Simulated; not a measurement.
# Optical response of a layer of CdHSCl (model structure)

Wanted: the polarisability per area and the absorbance of a CdHSCl (model structure) sheet. The structure is a model built here, which may or may not match a known phase.

Main program and level: unnamed code; DFT, PBE, plane-wave PAW, default files, scalar-relativistic, independent-particle optical response without local fields.

## Step 1: Set-up

The cell holds 4 atoms: 1 Cd, 1 Cl, 1 S and 1 H. Its edges and angles: a = 4.040 Å, b = 4.040 Å, c = 31.394 Å, α = 90.0°, β = 90.0°, γ = 60.0°. All O replaced by S in a single layer of CdHClO. Vacuum lies along c. The height across the vacuum is the one that the program set for its solve, not the one typed.

## Step 2: Relaxation

The structure was built or cut out here, so it is relaxed before any spectrum is computed.

This step: DFT, PBE, plane-wave PAW, default files, scalar-relativistic, relaxation.

Contents of input.yaml:

```yaml
crystal:
  lattice:
    - [4.03982764, 0.0, 0.0]
    - [2.01991382, 3.49859336, 0.0]
    - [0.0, 0.0, 19.44460935]
  atoms:
    - { symbol: Cd, position: [0.0, 0.0, 0.49783089] }
    - { symbol: Cl, position: [0.33333333, 0.33333333, 0.402361] }
    - { symbol: S, position: [0.66666667, 0.66666667, 0.54497716] }
    - { symbol: H, position: [0.66666667, 0.66666667, 0.597639] }
  periodic: [true, true, false]
kpoints:
  mp_grid: { grid: [8, 8, 1] }
scf:
  occupations: { method: fermi_dirac, width: 0.05 }
hamiltonian:
  xc: pbe
  pseudopotentials: { kind: paw }
output:
  forces: true
  stress: true
relax:
  f_tol: 0.02
  max_steps: 50
  cell: {}
```

Started as:

```sh
$ dft run input.yaml --threads 4 --pin off --max-ram 8192MiB --backend cpu --events-out ev --progress --plain --runs-dir out
```

Numbers of over 12 decimals in the logs are rounded to 6 here.

What it wrote:

```text
Warning: crystal.periodic: the lattice vector that does not repeat stood 0.000° off the slab's normal, 19.445 Å along it as the deck builds it. The run solves the slab on a vector along the normal, 31.394 Å long, with every atom where it was (on the deck's vector they left 15.65 Å outside them, and the widest stretch free of ions among them is 1.86 Å). A fractional position that the run reports is one of the run's ce [...]
crystal.periodic: the lattice vector that does not repeat stood 0.000° off the slab's normal, 19.445 Å along it as the deck builds it. The run solves the slab on a vector along the normal, 31.394 Å long, with every atom where it was (on the deck's vector they left 15.65 Å outside them, and the widest stretch free of ions among them is 1.86 Å). A fractional position that the run reports is one of the run's cell, which [...]
Engine: dft, x86_64-unknown-linux-gnu
Pseudopotentials: kind: paw
Pseudopotential: Cd, paw, valence charge 20, recommended cutoff 420 eV (normal), Cd.paw
Pseudopotential: Cl, paw, valence charge 7, recommended cutoff 420 eV (normal), Cl.paw
Pseudopotential: S, paw, valence charge 6, recommended cutoff 420 eV (normal), S.paw
Pseudopotential: H, paw, valence charge 1, recommended cutoff 420 eV (normal), H.paw
Functional definition: PBE
  parameter kappa = 0.804
  parameter beta = 0.066725
  exchange = pbe_x(kappa = kappa, mu = beta*pi^2/3)
  correlation = pbe_c(beta = beta)
Crystal: 4 atoms, lattice volume = 443.717 Å³
Basis set: ecut = 420 eV, 8697 PW (Γ), exchange–correlation on 60×60×432 points (8 copies of the dense FFT grid, shifted against one another)
Bands: 21, of which v1, the nominal top of the filled ones, is band 17 counted from 1 (16 counted from 0)
Symmetry: 6 space group operations
Space group: P3m1 (ITA 156), of the structure as read, at distance tolerance 7.6e-5 Å
k-points: 10 of 64 (time reversal used)
Non-local potential: Cd, projectors of the file, l = 0: 3, l = 1: 2, l = 2: 2, l = 3: 1
Non-local potential: Cl, projectors of the file, l = 0: 2, l = 1: 2, l = 2: 2
Non-local potential: S, projectors of the file, l = 0: 2, l = 1: 2, l = 2: 2
Non-local potential: H, projectors of the file, l = 0: 2, l = 1: 1
PAW form: soft (Blöchl's): semilocal exchange-correlation on the pseudo side does not see the compensation charge
PAW one-centre angular grid: Cd, 590 points (default); XC on 64 Gauss nodes
PAW one-centre angular grid: Cl, 110 points (default); XC on 64 Gauss nodes
PAW one-centre angular grid: S, 110 points (default); XC on 64 Gauss nodes
PAW one-centre angular grid: H, 110 points (default); XC on 64 Gauss nodes
Initial density: superposition of atomic densities (neutral atoms: chi_scale 0, normalization atom), corrected by the library's trained network
Initial wavefunctions: pseudopotential atomic-orbital guess
Functional: x = pbe(κ = 0.804, μ = 0.219515), c = pbe(β = 0.066725)
SCF iter   1: F=—  HF=-10251.143688 eV  |F-HF|=—  |Δ(HF+E_count)|=         —  Δρ=1.42e-3  dr2=2.31e-2  ethr=1.77e-3  ⟨swp⟩=15.1  Hψ=1757  notcnv=0
preconditioner: auto → none  [insulator: Δε(μ)=1.726 eV  Ē_g=10.809 eV  σ=0.050 eV  W_gap=1.00  n_scr=16 (ndim 8)  ℏωp=9.0 eV  f_vac=0.795  D(μ)=0.00/eV (n_scr^D=0)  ε∞_Penn≈1.7]
SCF iter   2: F=—  HF=-10251.141848 eV  |F-HF|=—  |Δ(HF+E_count)|=   1.84e-3  Δρ=8.38e-4  dr2=1.72e-2  ethr=6.80e-5  ⟨swp⟩=3.7  Hψ=578  notcnv=0
SCF iter   3: F=—  HF=-10251.139238 eV  |F-HF|=—  |Δ(HF+E_count)|=   2.61e-3  Δρ=5.27e-4  dr2=4.73e-3  ethr=5.07e-5  ⟨swp⟩=2.9  Hψ=365  notcnv=0
SCF iter   4: F=—  HF=-10251.139495 eV  |F-HF|=—  |Δ(HF+E_count)|=   2.57e-4  Δρ=2.50e-4  dr2=7.09e-4  ethr=1.39e-5  ⟨swp⟩=2.6  Hψ=412  notcnv=0
SCF iter   5: F=—  HF=-10251.139650 eV  |F-HF|=—  |Δ(HF+E_count)|=   1.55e-4  Δρ=7.00e-5  dr2=3.75e-5  ethr=2.08e-6  ⟨swp⟩=2.5  Hψ=385  notcnv=0
SCF iter   6: F=—  HF=-10251.139840 eV  |F-HF|=—  |Δ(HF+E_count)|=   1.90e-4  Δρ=2.52e-5  dr2=3.28e-6  ethr=1.10e-7  ⟨swp⟩=3.5  Hψ=467  notcnv=0
SCF iter   7: F=—  HF=-10251.139847 eV  |F-HF|=—  |Δ(HF+E_count)|=   7.33e-6  Δρ=7.27e-6  dr2=1.78e-7  ethr=9.64e-9  ⟨swp⟩=2.6  Hψ=357  notcnv=0
SCF iter   8: F=-10251.139847 eV  HF=-10251.139847 eV  |F-HF|=4.48e-9  |Δ(HF+E_count)|=   2.55e-7  Δρ=2.16e-6  dr2=1.22e-8  ethr=2.94e-10  ⟨swp⟩=6.1  Hψ=954  notcnv=0
SCF 1 converged in 8 iterations: F = -10251.139847 eV  dr2 = 1.22e-8
  greatest PAW one-centre occupation: 1.000 electrons in one spin orbital (limit 2), on the Cd atom at site 0 (counted from 0), in its partial waves of l = 0
relax step   1: F+E_penalty+E_count = -10251.13984719 eV  Δ(F+E_penalty+E_count) = +0.000e0 eV  max|allowed force component| = 2.049e1 eV/Å  Δτ_max = 0.0000 Å  P = +1.749 N/m  Ω = 443.717 Å³  fix = [c, alpha, beta]  reactions: c +0.000 N/m  (8 SCF iters, dr2 threshold 1.00e-7 eV, accepted)
Crystal: 4 atoms, lattice volume = 447.268 Å³
Basis set: ecut = 420 eV, 8745 PW (Γ), exchange–correlation on 60×60×432 points (8 copies of the dense FFT grid, shifted against one another)
Initial density: handed on by an earlier stage of this run
Initial wavefunctions: those handed on with the density
iter 1 solved again at ethr=1.58e-3 eV; its pass at ethr=3.10e-3 eV (dr2=5.38e-1 eV) is discarded
SCF iter   1: F=—  HF=-10253.706330 eV  |F-HF|=—  |Δ(HF+E_count)|=         —  Δρ=9.37e-3  dr2=5.40e-1  ethr=1.58e-3  ⟨swp⟩=1.1  Hψ=1573  notcnv=0
preconditioner: auto → none  [insulator: Δε(μ)=2.389 eV  Ē_g=10.620 eV  σ=0.050 eV  W_gap=1.00  n_scr=16 (ndim 8)  ℏωp=9.0 eV  f_vac=0.799  D(μ)=0.00/eV (n_scr^D=0)  ε∞_Penn≈1.7]
SCF iter   2: F=—  HF=-10253.654379 eV  |F-HF|=—  |Δ(HF+E_count)|=   5.20e-2  Δρ=5.76e-3  dr2=4.41e-1  ethr=1.58e-3  ⟨swp⟩=5.0  Hψ=535  notcnv=0
SCF iter   3: F=—  HF=-10253.565585 eV  |F-HF|=—  |Δ(HF+E_count)|=   8.88e-2  Δρ=2.85e-3  dr2=3.97e-2  ethr=1.30e-3  ⟨swp⟩=4.1  Hψ=495  notcnv=0
SCF iter   4: F=—  HF=-10253.560497 eV  |F-HF|=—  |Δ(HF+E_count)|=   5.09e-3  Δρ=1.20e-3  dr2=3.42e-3  ethr=1.17e-4  ⟨swp⟩=3.4  Hψ=455  notcnv=0
SCF iter   5: F=—  HF=-10253.560388 eV  |F-HF|=—  |Δ(HF+E_count)|=   1.09e-4  Δρ=4.28e-4  dr2=2.71e-4  ethr=1.01e-5  ⟨swp⟩=3.1  Hψ=404  notcnv=0
SCF iter   6: F=—  HF=-10253.560658 eV  |F-HF|=—  |Δ(HF+E_count)|=   2.70e-4  Δρ=9.36e-5  dr2=2.70e-5  ethr=7.96e-7  ⟨swp⟩=2.4  Hψ=329  notcnv=0
SCF iter   7: F=—  HF=-10253.560667 eV  |F-HF|=—  |Δ(HF+E_count)|=   8.35e-6  Δρ=1.86e-5  dr2=1.39e-6  ethr=7.93e-8  ⟨swp⟩=2.8  Hψ=409  notcnv=0
SCF iter   8: F=-10253.560667 eV  HF=-10253.560667 eV  |F-HF|=3.77e-8  |Δ(HF+E_count)|=   2.10e-7  Δρ=5.50e-6  dr2=7.61e-8  ethr=1.18e-9  ⟨swp⟩=6.4  Hψ=953  notcnv=0
[...]
preconditioner: auto → none  [insulator: Δε(μ)=3.016 eV  Ē_g=10.817 eV  σ=0.050 eV  W_gap=1.00  n_scr=16 (ndim 8)  ℏωp=9.0 eV  f_vac=0.794  D(μ)=0.00/eV (n_scr^D=0)  ε∞_Penn≈1.7]
SCF iter   2: F=—  HF=-10254.076383 eV  |F-HF|=—  |Δ(HF+E_count)|=   4.69e-3  Δρ=4.27e-3  dr2=3.53e-1  ethr=8.46e-4  ⟨swp⟩=5.8  Hψ=650  notcnv=0
SCF iter   3: F=—  HF=-10254.004621 eV  |F-HF|=—  |Δ(HF+E_count)|=   7.18e-2  Δρ=2.25e-3  dr2=1.35e-2  ethr=8.46e-4  ⟨swp⟩=4.0  Hψ=512  notcnv=0
SCF iter   4: F=—  HF=-10254.004599 eV  |F-HF|=—  |Δ(HF+E_count)|=   2.23e-5  Δρ=6.71e-4  dr2=2.44e-3  ethr=3.98e-5  ⟨swp⟩=2.3  Hψ=395  notcnv=0
SCF iter   5: F=—  HF=-10254.004206 eV  |F-HF|=—  |Δ(HF+E_count)|=   3.93e-4  Δρ=3.06e-4  dr2=2.81e-4  ethr=7.17e-6  ⟨swp⟩=2.8  Hψ=373  notcnv=0
SCF iter   6: F=—  HF=-10254.004339 eV  |F-HF|=—  |Δ(HF+E_count)|=   1.33e-4  Δρ=1.05e-4  dr2=1.01e-4  ethr=8.26e-7  ⟨swp⟩=2.9  Hψ=396  notcnv=0
SCF iter   7: F=—  HF=-10254.004318 eV  |F-HF|=—  |Δ(HF+E_count)|=   2.06e-5  Δρ=4.15e-5  dr2=1.67e-5  ethr=2.97e-7  ⟨swp⟩=2.6  Hψ=346  notcnv=0
SCF iter   8: F=—  HF=-10254.004315 eV  |F-HF|=—  |Δ(HF+E_count)|=   3.40e-6  Δρ=9.27e-6  dr2=5.53e-7  ethr=4.90e-8  ⟨swp⟩=2.8  Hψ=372  notcnv=0
SCF iter   9: F=-10254.004315 eV  HF=-10254.004315 eV  |F-HF|=7.18e-8  |Δ(HF+E_count)|=   1.24e-7  Δρ=3.63e-6  dr2=9.66e-8  ethr=1.18e-9  ⟨swp⟩=6.0  Hψ=908  notcnv=0
SCF 3 converged in 9 iterations: F = -10254.004315 eV  dr2 = 9.66e-8
relax step   3: F+E_penalty+E_count = -10254.00431478 eV  Δ(F+E_penalty+E_count) = -4.436e-1 eV  max|allowed force component| = 2.982e0 eV/Å  Δτ_max = 0.1573 Å  P = +0.168 N/m  Ω = 447.495 Å³  energy of the carried Pulay correction = -3.362e-4 eV  fix = [c, alpha, beta]  reactions: c +0.000 N/m  (9 SCF iters, dr2 threshold 4.00e-7 eV, accepted)
[...]
relax step   4: F+E_penalty+E_count = -10254.11047084 eV  Δ(F+E_penalty+E_count) = -1.062e-1 eV  max|allowed force component| = 9.866e-1 eV/Å  Δτ_max = 0.0364 Å  P = +0.312 N/m  Ω = 450.840 Å³  energy of the carried Pulay correction = -6.315e-4 eV  fix = [c, alpha, beta]  reactions: c +0.000 N/m  (7 SCF iters, dr2 threshold 4.00e-7 eV, accepted)
[...]
relax step   5: F+E_penalty+E_count = -10254.12828759 eV  Δ(F+E_penalty+E_count) = -1.782e-2 eV  max|allowed force component| = 2.036e-1 eV/Å  Δτ_max = 0.0465 Å  P = -0.068 N/m  Ω = 452.559 Å³  energy of the carried Pulay correction = -7.823e-4 eV  fix = [c, alpha, beta]  reactions: c -0.000 N/m  (7 SCF iters, dr2 threshold 4.00e-7 eV, accepted)
[...]
relax step   6: F+E_penalty+E_count = -10254.13039806 eV  Δ(F+E_penalty+E_count) = -2.110e-3 eV  max|allowed force component| = 5.463e-2 eV/Å  Δτ_max = 0.0329 Å  P = +0.072 N/m  Ω = 454.972 Å³  energy of the carried Pulay correction = -9.931e-4 eV  fix = [c, alpha, beta]  reactions: c +0.000 N/m  (6 SCF iters, dr2 threshold 4.00e-7 eV, accepted)
[...]
relax step   7: F+E_penalty+E_count = -10254.13052057 eV  Δ(F+E_penalty+E_count) = -1.225e-4 eV  max|allowed force component| = 7.379e-3 eV/Å  Δτ_max = 0.0046 Å  P = +0.027 N/m  Ω = 454.940 Å³  energy of the carried Pulay correction = -9.903e-4 eV  fix = [c, alpha, beta]  reactions: c +0.000 N/m  (5 SCF iters, dr2 threshold 1.87e-7 eV, accepted)
Initial wavefunctions: pseudopotential atomic-orbital guess (no wavefunctions were taken with the density)
iter 1 solved again at ethr=1.68e-6 eV; its pass at ethr=3.10e-3 eV (dr2=5.73e-4 eV) is discarded
SCF iter   1: F=—  HF=-10254.130512 eV  |F-HF|=—  |Δ(HF+E_count)|=         —  Δρ=3.65e-5  dr2=5.26e-7  ethr=1.68e-6  ⟨swp⟩=4.0  Hψ=2288  notcnv=0
eigensolver tolerance schedule: the retry pair's looser diagonalisation over-reported the residual by 1087.18 of it (diagonalisation noise at 1.44 of the residual, at the tolerance the schedule requests for it); recorded, not acted on — ethr = c·dr2/N_el stays at c = 1.0e-1
preconditioner: auto → none  [insulator: Δε(μ)=2.802 eV  Ē_g=10.916 eV  σ=0.050 eV  W_gap=1.00  n_scr=16 (ndim 8)  ℏωp=8.9 eV  f_vac=0.795  D(μ)=0.00/eV (n_scr^D=0)  ε∞_Penn≈1.7]
SCF iter   2: F=—  HF=-10254.130987 eV  |F-HF|=—  |Δ(HF+E_count)|=   4.75e-4  Δρ=1.76e-5  dr2=2.17e-7  ethr=1.55e-9  ⟨swp⟩=4.0  Hψ=566  notcnv=0
SCF iter   3: F=—  HF=-10254.131140 eV  |F-HF|=—  |Δ(HF+E_count)|=   1.52e-4  Δρ=8.03e-6  dr2=2.87e-7  ethr=6.40e-10  ⟨swp⟩=2.6  Hψ=351  notcnv=0
SCF iter   4: F=—  HF=-10254.131187 eV  |F-HF|=—  |Δ(HF+E_count)|=   4.79e-5  Δρ=2.44e-6  dr2=1.88e-8  ethr=6.40e-10  ⟨swp⟩=2.5  Hψ=331  notcnv=0
SCF iter   5: F=—  HF=-10254.131196 eV  |F-HF|=—  |Δ(HF+E_count)|=   8.84e-6  Δρ=7.70e-7  dr2=4.24e-10  ethr=5.52e-11  ⟨swp⟩=3.5  Hψ=441  notcnv=0
SCF iter   6: F=—  HF=-10254.131198 eV  |F-HF|=—  |Δ(HF+E_count)|=   1.85e-6  Δρ=2.07e-7  dr2=5.70e-11  ethr=1.25e-12  ⟨swp⟩=2.5  Hψ=373  notcnv=0
SCF iter   7: F=-10254.131198 eV  HF=-10254.131198 eV  |F-HF|=1.49e-8  |Δ(HF+E_count)|=   2.43e-7  Δρ=4.32e-8  dr2=7.86e-12  ethr=1.00e-12  ⟨swp⟩=10.0  Hψ=1367  notcnv=0
SCF 8 converged in 7 iterations: F = -10254.131198 eV  dr2 = 7.86e-12
relax step   8: F+E_penalty+E_count = -10254.13119835 eV  Δ(F+E_penalty+E_count) = -6.778e-4 eV  max|allowed force component| = 7.868e-3 eV/Å  Δτ_max = 0.0000 Å  P = +0.013 N/m  Ω = 454.940 Å³  fix = [c, alpha, beta]  reactions: c +0.000 N/m  stress off target by 1.35e-2 N/m on what of the cell is left free  SCF on the basis re-selected at this cell (its energy is not comparable with the rows above)  (7 SCF iters)
basis re-selected at this cell: Δ(F+E_penalty+E_count) = -6.778e-4 eV, ΔP = -0.014 N/m vs the last step (what re-selecting the basis moved, of the pressure what is left beyond the Pulay correction that the steps carried, after the strain that the cell walked since its last selection, with what the two solves' SCF thresholds leave and, on support functions, any second-order correction that the steps lacked; it is no m [...]
SCF converged after 7 iterations
Free energy (F): -10254.131198 eV
Harris-Foulkes:  -10254.131198 eV  (|F-HF|=1.49e-8)
Internal energy: -10254.131198 eV  (E = F + TS)
E sigma→0 (E₀):  -10254.131198 eV
Fermi energy:    -4.762304 eV
--- Per-component energies (eV) ---
  E_band       = -927.228033
  E_kinetic    = 784.533716
  E_local      = -52178.824414  (includes V_loc(G=0)·N_el)
  E_nonlocal   = 93.592270
  E_hartree    = 25679.440333
  E_xc         = -388.336652
  E_vxc        = -440.433104  (∫ρ·V_xc dr)
  E_paw        = -5344.896471  (= ΣΔE_a)
  E_vpaw       = -544.975886  (= ΣTr[D̂ρ^β])
  E_aug_tail   = -0.001076  (compensation charges beyond the density's cutoff)
  E_ewald      = 21100.361095
  E_smearing   = -0.000000  (= −TS)
  E_closure    = -0.000000  (closes the sum)
  Σ components = -10254.131198   (vs F -10254.131198, Δ=0.00e0)
--- Forces (eV/Å), atoms counted from 1 ---
  atom   1  Cd     0.00000000    -0.00000000    -0.00186736
  atom   2  Cl    -0.00000000    -0.00000000    -0.00078664
  atom   3  S      0.00000000     0.00000000     0.00786703
  atom   4  H     -0.00000000    -0.00000000    -0.00521596
  max |Σ_I F_I| component: 2.93e-6 eV/Å
--- 2D stress c σ (N/m, compression-positive) ---
        0.013464       0.000000      -0.000000
        0.000000       0.013464       0.000000
       -0.000000       0.000000       0.000000
  P = ½ c Tr σ = 0.0135 N/m
--- Relaxed structure (7 steps of the walk, 7 accepted, 1 SCFs on fresh bases) ---
  F+E_penalty+E_count = -10254.13119835 eV   max|allowed force component| = 7.868e-3 eV/Å   (the final SCF, on the basis selected at the relaxed cell)
  cell:  # Å, volume = 454.9397 Å³
    - [4.090598, 0.0, 0]
    - [2.045299, 3.542562, 0]
    - [0, 0, 31.394209]
  atoms:
    - { symbol: Cd, position: [3.047554420012341e-17, 2.949029909160572e-17, 0.296985] }
    - { symbol: Cl, position: [0.333333, 0.333333, 0.252157] }
    - { symbol: S, position: [0.666667, 0.666667, 0.336512] }
    - { symbol: H, position: [0.666667, 0.666667, 0.379599] }
```

Elapsed: 59 s, on 4 threads of AMD EPYC 7R43, shared host; peak memory 0.73 GiB.

With the open boundary the program solves in a cell lengthened to 31.4 Å along the normal; volumes below are of that cell.

The steps of the relaxation:

```tsv
step	energy less that of the first step (eV)	largest force component (eV/Å)	volume (Å³)
1	0.0000	20.4903	443.72
2	-2.4208	6.6084	447.27
3	-2.8645	2.9824	447.50
4	-2.9706	0.9866	450.84
5	-2.9884	0.2036	452.56
6	-2.9906	0.0546	454.97
7	-2.9907	0.0074	454.94
8*	-2.9914	0.0079	454.94
```

Relaxation steps marked * repeat the geometry before them on a plane-wave basis chosen anew for their cell, so energy and pressure can jump there.

The run keeps the 6 symmetry operations that it works with, so distortions that break them were not tested.

```tsv
cell as run	before	after	change
a (Å)	4.040	4.091	+1.3 %
b (Å)	4.040	4.091	+1.3 %
```

The atoms that moved most (Å, along periodic axes as changes of fractional coordinates times the final cell, across vacuum about the mean position):

```tsv
atom	dx	dy	dz	length
Cd1	0.000	0.000	-0.357	0.357
H4	0.000	0.000	0.296	0.296
Cl2	0.000	0.000	0.093	0.093
S3	0.000	0.000	-0.032	0.032
```

The relaxation ends with a largest force component of 0.0079 eV/Å.

[end of part 1 of 2]

[Logs are printed without paths, hosts, clocks, repeated set-up lines and the standing remarks that a program may print on its own settings, such as how far it seeks lower states.]

[Hosts, paths, dates, database ids (printed as entryN), source tags and the programs' standing remarks are cut or masked in the printed files.]
